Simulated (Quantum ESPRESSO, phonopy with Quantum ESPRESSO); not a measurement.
# PbF2 (Fluorocronite): linear response and finite displacements, part 3 of 4

Do displaced supercells give the phonons of PbF2 (Fluorocronite) that linear response gives?

Quantum ESPRESSO 7.5; DFT LDA, scalar-relativistic, plane waves, PseudoDojo norm-conserving pseudopotentials.

So far, highest frequency (cm⁻¹): step 7 (interpolated phonon bands) 338. The relaxed cell has a = 5.811 Å (conventional setting).

The database entry behind the starting cell differs from later determinations by our own check (0.1 to 0.3 % short, probably kX units), so it need not match the best structure at ambient conditions.

**10. Sum rules set otherwise (asr no)**

Without the rule the raw error of the acoustic modes shows.

File dynmat.in:

```
&input
   fildyn = 'x.dyn1'
   asr = 'no'
   fileig = 'dynmat.eig'
   lperm = .true.
/
```

Command:

```sh
dynmat.x -in dynmat.in > dynmat.out
```

Numbers of over 12 decimals in the logs are rounded to 6 here.

Log:

```text
[banner, memory and clock lines left out]
Program DYNMAT v.7.5

     Reading Dynamical Matrix from file x.dyn1
     ...Force constants read
     ...epsilon and Z* read
     A direction for q was not specified:TO-LO splitting will be absent

     Polarizability (A^3 units)
     multiply by 0.551054 for Clausius-Mossotti correction
         9.541510    0.000000   -0.000000
         0.000000    9.541510   -0.000000
         0.000000   -0.000000    9.541510

     IR activities are in (D/A)^2/amu units

# mode   [cm-1]    [THz]      IR
    1     -0.97   -0.0290    0.0000
    2     -0.97   -0.0290    0.0000
    3     -0.97   -0.0290    0.0000
    4    131.26    3.9351    7.4781
    5    131.26    3.9351    7.4781
    6    131.26    3.9351    7.4781
    7    261.79    7.8483    0.0000
    8    261.79    7.8483    0.0000
    9    261.79    7.8483    0.0000

Electronic dielectric permittivity tensor (relative, adimensional)
         3.444114    0.000000   -0.000000
         0.000000    3.444114   -0.000000
         0.000000   -0.000000    3.444114

 ... with zone-center polar mode contributions
        22.314505   -0.000000   -0.000000
        -0.000000   22.314505   -0.000000
        -0.000000   -0.000000   22.314505

[end of the log left out, with the tail of the file of modes that dynmat.x writes under the same name]
```

It took 0.57 s on 1 thread of Intel Xeon 6975P-C (Granite Rapids), shared host.

Zone-centre frequencies as printed; negative means imaginary. Modes:

| mode | frequency (cm⁻¹) |
| --- | --- |
| 1 | -0.97 |
| 2 | -0.97 |
| 3 | -0.97 |
| 4 | 131.3 |
| 5 | 131.3 |
| 6 | 131.3 |
| 7 | 261.8 |
| 8 | 261.8 |
| 9 | 261.8 |

Against the first rule no mode moves by more than 1.0 cm⁻¹.

**11. Sum rules set otherwise (asr crystal)**

The rule can be imposed in more than one way; the choices should agree where the raw error is small.

File dynmat.in:

```
&input
   fildyn = 'x.dyn1'
   asr = 'crystal'
   fileig = 'dynmat.eig'
   lperm = .true.
/
```

Command:

```sh
dynmat.x -in dynmat.in > dynmat.out
```

Log:

```text
[banners, grids, parts of the stress and lines that vanish by symmetry left out]
[banner, memory and clock lines left out]
Program DYNMAT v.7.5

     Reading Dynamical Matrix from file x.dyn1
     ...Force constants read
     ...epsilon and Z* read
     Acoustic Sum Rule: || Z*(ASR) - Z*(orig)|| =    1.001598E-03
     Acoustic Sum Rule: ||dyn(ASR) - dyn(orig)||=    1.740265E-05
     A direction for q was not specified:TO-LO splitting will be absent

     Polarizability (A^3 units)
     multiply by 0.551054 for Clausius-Mossotti correction
         9.541510    0.000000   -0.000000
         0.000000    9.541510   -0.000000
[...]
IR activities are in (D/A)^2/amu units

# mode   [cm-1]    [THz]      IR
    1     -0.00   -0.0000    0.0000
    2     -0.00   -0.0000    0.0000
[...]
8    261.79    7.8483    0.0000
    9    261.79    7.8483    0.0000

Electronic dielectric permittivity tensor (relative, adimensional)
[...]
... with zone-center polar mode contributions
[...]
0.000000   22.314664    0.000000
         0.000000    0.000000   22.314664

[end of the log left out, with the tail of the file of modes that dynmat.x writes under the same name]
```

Wall time 0.57 s (1 thread).

Zone-centre frequencies as printed; negative means imaginary. Modes:

| mode | frequency (cm⁻¹) |
| --- | --- |
| 1 | 0 |
| 2 | 0 |
| 3 | 0 |
| 4 | 131.3 |
| 5 | 131.3 |
| 6 | 131.3 |
| 7 | 261.8 |
| 8 | 261.8 |
| 9 | 261.8 |

Against the first rule no mode moves by more than 0.1 cm⁻¹.

**12. The LO-TO splitting (1 0 0)**

A longitudinal polar mode sets up a macroscopic field that stiffens it; the term hangs on the direction from which q goes to zero.

File dynmat.in:

```
&input
   fildyn = 'x.dyn1'
   asr = 'simple'
   fileig = 'dynmat.eig'
   q(1) = 1.0
   q(2) = 0.0
   q(3) = 0.0
/
```

Command:

```sh
dynmat.x -in dynmat.in > dynmat.out
```

Log:

```text
[banner, memory and clock lines left out]
Program DYNMAT v.7.5

     Reading Dynamical Matrix from file x.dyn1
     ...Force constants read
     ...epsilon and Z* read

     Polarizability (A^3 units)
     multiply by 0.551054 for Clausius-Mossotti correction
         9.541510    0.000000   -0.000000
         0.000000    9.541510   -0.000000
         0.000000   -0.000000    9.541510

     IR activities are in (D/A)^2/amu units

# mode   [cm-1]    [THz]      IR
    1     -0.00   -0.0000    0.0000
    2      0.00    0.0000    0.0000
    3      0.00    0.0000    0.0000
    4    131.28    3.9357    7.4805
    5    131.28    3.9357    7.4805
    6    261.80    7.8487    0.0000
    7    261.80    7.8487    0.0000
    8    261.80    7.8487    0.0000
    9    334.16   10.0179    7.4805

[end of the log left out, with the tail of the file of modes that dynmat.x writes under the same name]
```

Run time: 0.57 s. Hardware: 1 thread.

Read from the output:

```
highest mode moved by the LO-TO term : 334.2 cm⁻¹
```

Zone-centre frequencies as printed; negative means imaginary. Modes:

| mode | frequency (cm⁻¹) |
| --- | --- |
| 1 | 0 |
| 2 | 0 |
| 3 | 0 |
| 4 | 131.3 |
| 5 | 131.3 |
| 6 | 261.8 |
| 7 | 261.8 |
| 8 | 261.8 |
| 9 | 334.2 |

The field moves one mode, from 131 to 334 cm⁻¹; the others stay.

**13. The dispersion under another sum rule (asr simple)**

The sum rule corrects the force constants themselves, so it can shift branches at any wavevector, low ones most.

File matdyn.in:

```
&input
   asr = 'simple'
   flfrc = 'x.fc'
   flfrq = 'x.freq'
   flvec = 'x.modes'
   q_in_band_form = .true.
   q_in_cryst_coord = .true.
/
8
  0.0000000   0.0000000   0.0000000   8  ! GAMMA
 -0.0000000   0.5000000   0.5000000   8  ! X
 -0.0000000   0.6250000   0.3750000   1  ! U
 -0.3750000   0.3750000   0.0000000   8  ! K
  0.0000000   0.0000000   0.0000000   8  ! GAMMA
 -0.0000000   0.5000000   0.0000000   8  ! L
 -0.2500000   0.5000000   0.2500000   8  ! W
 -0.0000000   0.5000000   0.5000000   1  ! X
```

Command:

```sh
matdyn.x -in matdyn.in > matdyn.out
```

Log:

```text
[banner, memory and clock lines left out]
Program MATDYN v.7.5

 mass for atomic type   1 not given; uses mass from file x.fc
 mass for atomic type   2 not given; uses mass from file x.fc
```

Elapsed: 0.59 s, on 1 thread.

At the labelled points the branches move by no more than 0.2 cm⁻¹.

**14. A changed mass**

Force constants don't depend on the masses, so an isotope effect costs no new response.

File matdyn.in:

```
&input
   asr = 'crystal'
   flfrc = 'x.fc'
   flfrq = 'x.freq'
   flvec = 'x.modes'
   q_in_band_form = .true.
   q_in_cryst_coord = .true.
   amass(1) = 207.2
   amass(2) = 37.997
/
8
  0.0000000   0.0000000   0.0000000   8  ! GAMMA
 -0.0000000   0.5000000   0.5000000   8  ! X
 -0.0000000   0.6250000   0.3750000   1  ! U
 -0.3750000   0.3750000   0.0000000   8  ! K
  0.0000000   0.0000000   0.0000000   8  ! GAMMA
 -0.0000000   0.5000000   0.0000000   8  ! L
 -0.2500000   0.5000000   0.2500000   8  ! W
 -0.0000000   0.5000000   0.5000000   1  ! X
```

Command:

```sh
matdyn.x -in matdyn.in > matdyn.out
```

Log:

```text
[banner, memory and clock lines left out]
Program MATDYN v.7.5

 Norm of the difference between old and new effective charges:    6.139e-17

 Norm of the difference between old and new force-constants:   6.15277e-06
```

It took 0.59 s on 1 thread.

Matdyn.x, sum rule crystal. Phonon branches along the path, in cm⁻¹:

| point | branch 1 | branch 2 | branch 3 | branch 4 | branch 5 | branch 6 | branch 7 | branch 8 | branch 9 |
| --- | --- | --- | --- | --- | --- | --- | --- | --- | --- |
| Γ | 0 | 0 | 0 | 100 | 100 | 185 | 185 | 185 | 254 |
| halfway | 53 | 53 | 98 | 107 | 107 | 149 | 156 | 156 | 246 |
| X | 66 | 66 | 97 | 115 | 115 | 127 | 127 | 136 | 239 |
| halfway | 65 | 73 | 98 | 120 | 125 | 125 | 127 | 132 | 232 |
| U | 64 | 88 | 100 | 118 | 123 | 130 | 132 | 148 | 212 |
| jump to K | 64 | 88 | 100 | 118 | 123 | 130 | 132 | 148 | 212 |
| halfway | 51 | 62 | 93 | 102 | 132 | 150 | 157 | 162 | 226 |
| Γ | 0 | 0 | 0 | 100 | 100 | 185 | 185 | 185 | 254 |
| halfway | 44 | 44 | 84 | 117 | 117 | 160 | 164 | 164 | 235 |
| L | 50 | 50 | 102 | 102 | 104 | 141 | 166 | 166 | 217 |
| halfway | 60 | 82 | 106 | 111 | 120 | 120 | 149 | 175 | 199 |
| W | 69 | 101 | 104 | 104 | 124 | 125 | 125 | 178 | 192 |
| halfway | 67 | 78 | 99 | 119 | 124 | 125 | 130 | 138 | 224 |
| X | 66 | 66 | 97 | 115 | 115 | 127 | 127 | 136 | 239 |

The phonon branches as a text plot (rows in cm⁻¹):

```
    249 |*******                   ********
    238 |       *******          **        **                  **
    227 |              **       *            **              **
    217 |                **                    *****
    206 |                     **                    **      *
    196 |                  ***                        ******
    185 |**                          ****
    175 |  **               **     **    ***        ********
    164 |    *             *  *****         *********       *
    153 |     **                *            **      **
    143 |       **       ** ****               *****   *     *
    132 |       **************  *                   *   **  *****
    122 |         **********     **         ***      ************
    111 |     *****  **    *       **      *   *    *****  **  **
    101 |*******   ************************  ********************
     90 |                 * **  *                      *    *
     79 |    *          **    ** **         *         *      *
     69 |          ********                *         *  *********
     58 |  **   ***        ******  **             ******
     48 |    ***                ***      ** ********
     37 |  **                      **      *
     26 | *                          *  ***
     16 | *                          *  *
      5 |*                            **
         Γ           X  U|K            Γ         L        W     X
```

The top of the path falls from 338 to 254 cm⁻¹, a ratio of 0.75; a mode of that atom alone would give 0.71.

**15. Displaced cells**

Forces on all atoms of a supercell with one atom moved give a row of the force constants; symmetry keeps the number of cells small.

phonopy's generate_displacements, with the cell and distance of the script printed below, gave the displaced supercells; each was written as a pw.x input.

File disp-001.in:

```
&control
   calculation = 'scf'
   prefix = 'x'
   outdir = './tmp'
   pseudo_dir = './pseudo'
   tprnfor = .true.
/
&system
   ibrav = 0
   nat = 24
   ntyp = 2
   ecutwfc = 84.0
   occupations = 'fixed'
   nbnd = 114
/
&electrons
   conv_thr = 1.0d-10
   mixing_beta = 0.7
   electron_maxstep = 100
/
ATOMIC_SPECIES
 Pb    207.2000  Pb.upf
 F      18.9984  F.upf
CELL_PARAMETERS angstrom
    -5.811057122    0.000000000    5.811057122
     0.000000000    5.811057122    5.811057122
    -5.811057122    5.811057122    0.000000000
ATOMIC_POSITIONS crystal
 Pb     0.002433660   0.000000000   0.000000000
 Pb     0.500000000   0.000000000   0.000000000
 Pb     0.000000000   0.500000000   0.000000000
 Pb     0.500000000   0.500000000   0.000000000
 Pb     0.000000000   0.000000000   0.500000000
 Pb     0.500000000   0.000000000   0.500000000
 Pb     0.000000000   0.500000000   0.500000000
 Pb     0.500000000   0.500000000   0.500000000
 F      0.375000000   0.375000000   0.375000000
 F      0.875000000   0.375000000   0.375000000
 F      0.375000000   0.875000000   0.375000000
 F      0.875000000   0.875000000   0.375000000
 F      0.375000000   0.375000000   0.875000000
 F      0.875000000   0.375000000   0.875000000
 F      0.375000000   0.875000000   0.875000000
 F      0.875000000   0.875000000   0.875000000
 F      0.125000000   0.125000000   0.125000000
 F      0.625000000   0.125000000   0.125000000
 F      0.125000000   0.625000000   0.125000000
 F      0.625000000   0.625000000   0.125000000
 F      0.125000000   0.125000000   0.625000000
 F      0.625000000   0.125000000   0.625000000
 F      0.125000000   0.625000000   0.625000000
 F      0.625000000   0.625000000   0.625000000
K_POINTS automatic
 3 3 3 0 0 0
```

Command:

```sh
OMP_NUM_THREADS=1 pw.x -in disp-001.in > disp-001.out
```

Log:

```text
[banners, grids, parts of the stress and lines that vanish by symmetry left out]
[banner, memory and clock lines left out]
Program PWSCF v.7.5

[...]
kinetic-energy cutoff     =      84.0000  Ry
     charge density cutoff     =     336.0000  Ry
     scf convergence threshold =      1.0E-10
[...]
Exchange-correlation= SLA  PW   NOGX NOGC
                           (   1   4   0   0   0   0   0)
[...]
4 Sym. Ops. (no inversion) found
[...]
number of k points=     8
[...]
End of self-consistent calculation
[...]
highest occupied, lowest unoccupied level (ev):     5.7412   10.0244
!    total energy              =   -1912.01164892 Ry
[...]
convergence has been achieved in  14 iterations
[...]
atom    1 type  1   force =     0.00319116    0.00000000   -0.00319116
     atom    2 type  1   force =    -0.00177353   -0.00000000    0.00177353
     atom    3 type  1   force =     0.00065432    0.00094258    0.00083042
     atom    4 type  1   force =    -0.00083042   -0.00094258   -0.00065432
     atom    5 type  1   force =    -0.00083042    0.00094258   -0.00065432
     atom    6 type  1   force =     0.00065432   -0.00094258    0.00083042
     atom    7 type  1   force =     0.00011272   -0.00000000   -0.00011272
     atom    8 type  1   force =    -0.00005653   -0.00000000    0.00005653
     atom    9 type  2   force =    -0.00000224    0.00004819    0.00000224
     atom   10 type  2   force =     0.00000091   -0.00005014   -0.00000091
     atom   11 type  2   force =     0.00004997   -0.00000218   -0.00004698
     atom   12 type  2   force =    -0.00018203    0.00000217    0.00018001
     atom   13 type  2   force =     0.00004698   -0.00000218   -0.00004997
     atom   14 type  2   force =    -0.00018001    0.00000217    0.00018203
     atom   15 type  2   force =    -0.00017873    0.00000484    0.00017873
     atom   16 type  2   force =    -0.00011566   -0.00006236    0.00011566
     atom   17 type  2   force =    -0.00017873   -0.00000484    0.00017873
     atom   18 type  2   force =    -0.00011566    0.00006236    0.00011566
     atom   19 type  2   force =    -0.00018203   -0.00000217    0.00018001
     atom   20 type  2   force =     0.00004997    0.00000218   -0.00004698
     atom   21 type  2   force =    -0.00018001   -0.00000217    0.00018203
     atom   22 type  2   force =     0.00004698    0.00000218   -0.00004997
     atom   23 type  2   force =    -0.00000224   -0.00004819    0.00000224
     atom   24 type  2   force =     0.00000091    0.00005014   -0.00000091
     Total force =     0.005932     Total SCF correction =     0.000024

     XML data file, charge density, pseudopotentials, collected wavefunctions
```

Elapsed: 14 min, on 1 thread.

**16. Forces on displaced supercells**

disp-002.in, as its differences from disp-001.in of step 15:

```diff
@@ -28,3 +28,3 @@
 ATOMIC_POSITIONS crystal
- Pb     0.002433660   0.000000000   0.000000000
+ Pb     0.000000000   0.000000000   0.000000000
  Pb     0.500000000   0.000000000   0.000000000
@@ -36,3 +36,3 @@
  Pb     0.500000000   0.500000000   0.500000000
- F      0.375000000   0.375000000   0.375000000
+ F      0.377433660   0.375000000   0.375000000
  F      0.875000000   0.375000000   0.375000000
```

Command:

```sh
OMP_NUM_THREADS=1 pw.x -in disp-002.in > disp-002.out
```

Log:

```text
[banners, grids, parts of the stress and lines that vanish by symmetry left out]
[banner, memory and clock lines left out]
Program PWSCF v.7.5

[...]
kinetic-energy cutoff     =      84.0000  Ry
     charge density cutoff     =     336.0000  Ry
     scf convergence threshold =      1.0E-10
[...]
Exchange-correlation= SLA  PW   NOGX NOGC
                           (   1   4   0   0   0   0   0)
[...]
2 Sym. Ops. (no inversion) found
[...]
number of k points=    10
[...]
End of self-consistent calculation
[...]
highest occupied, lowest unoccupied level (ev):     5.7482   10.0242
!    total energy              =   -1912.01168961 Ry
[...]
convergence has been achieved in  15 iterations
[...]
atom    1 type  1   force =    -0.00000026    0.00004945    0.00000026
[...]
atom   11 type  2   force =     0.00023841    0.00015204    0.00012264
     atom   12 type  2   force =    -0.00011747   -0.00014836   -0.00023719
     atom   13 type  2   force =    -0.00012264    0.00015204   -0.00023841
     atom   14 type  2   force =     0.00023719   -0.00014836    0.00011747
     atom   15 type  2   force =     0.00003015   -0.00000306   -0.00003015
     atom   16 type  2   force =    -0.00006615    0.00000043    0.00006615
     atom   17 type  2   force =     0.00005999   -0.00000063   -0.00005999
     atom   18 type  2   force =     0.00000299    0.00000300   -0.00000299
     atom   19 type  2   force =    -0.00032686    0.00009634   -0.00009690
     atom   20 type  2   force =     0.00010131   -0.00009577    0.00033620
     atom   21 type  2   force =     0.00009690    0.00009634    0.00032686
     atom   22 type  2   force =    -0.00033620   -0.00009577   -0.00010131
     atom   23 type  2   force =     0.00019514   -0.00000272   -0.00019514
     atom   24 type  2   force =    -0.00083059    0.00001308    0.00083059
     Total force =     0.002885     Total SCF correction =     0.000017

     XML data file, charge density, pseudopotentials, collected wavefunctions
```

Run time: 19 min. Hardware: 1 thread.

Read from the output:

```yaml
gap_on_the_k_mesh: 4.276 eV
```

(Part 3 of 4 ends here.)

[Host names and launcher messages were left out of these logs when they were recorded.]

[Logs are printed without paths, hosts, clocks, repeated set-up lines and the standing remarks that a program may print on its own settings, such as how far it seeks lower states.]

[Hosts, paths, dates, database ids (printed as entryN), source tags and the programs' standing remarks are cut or masked in the printed files.]
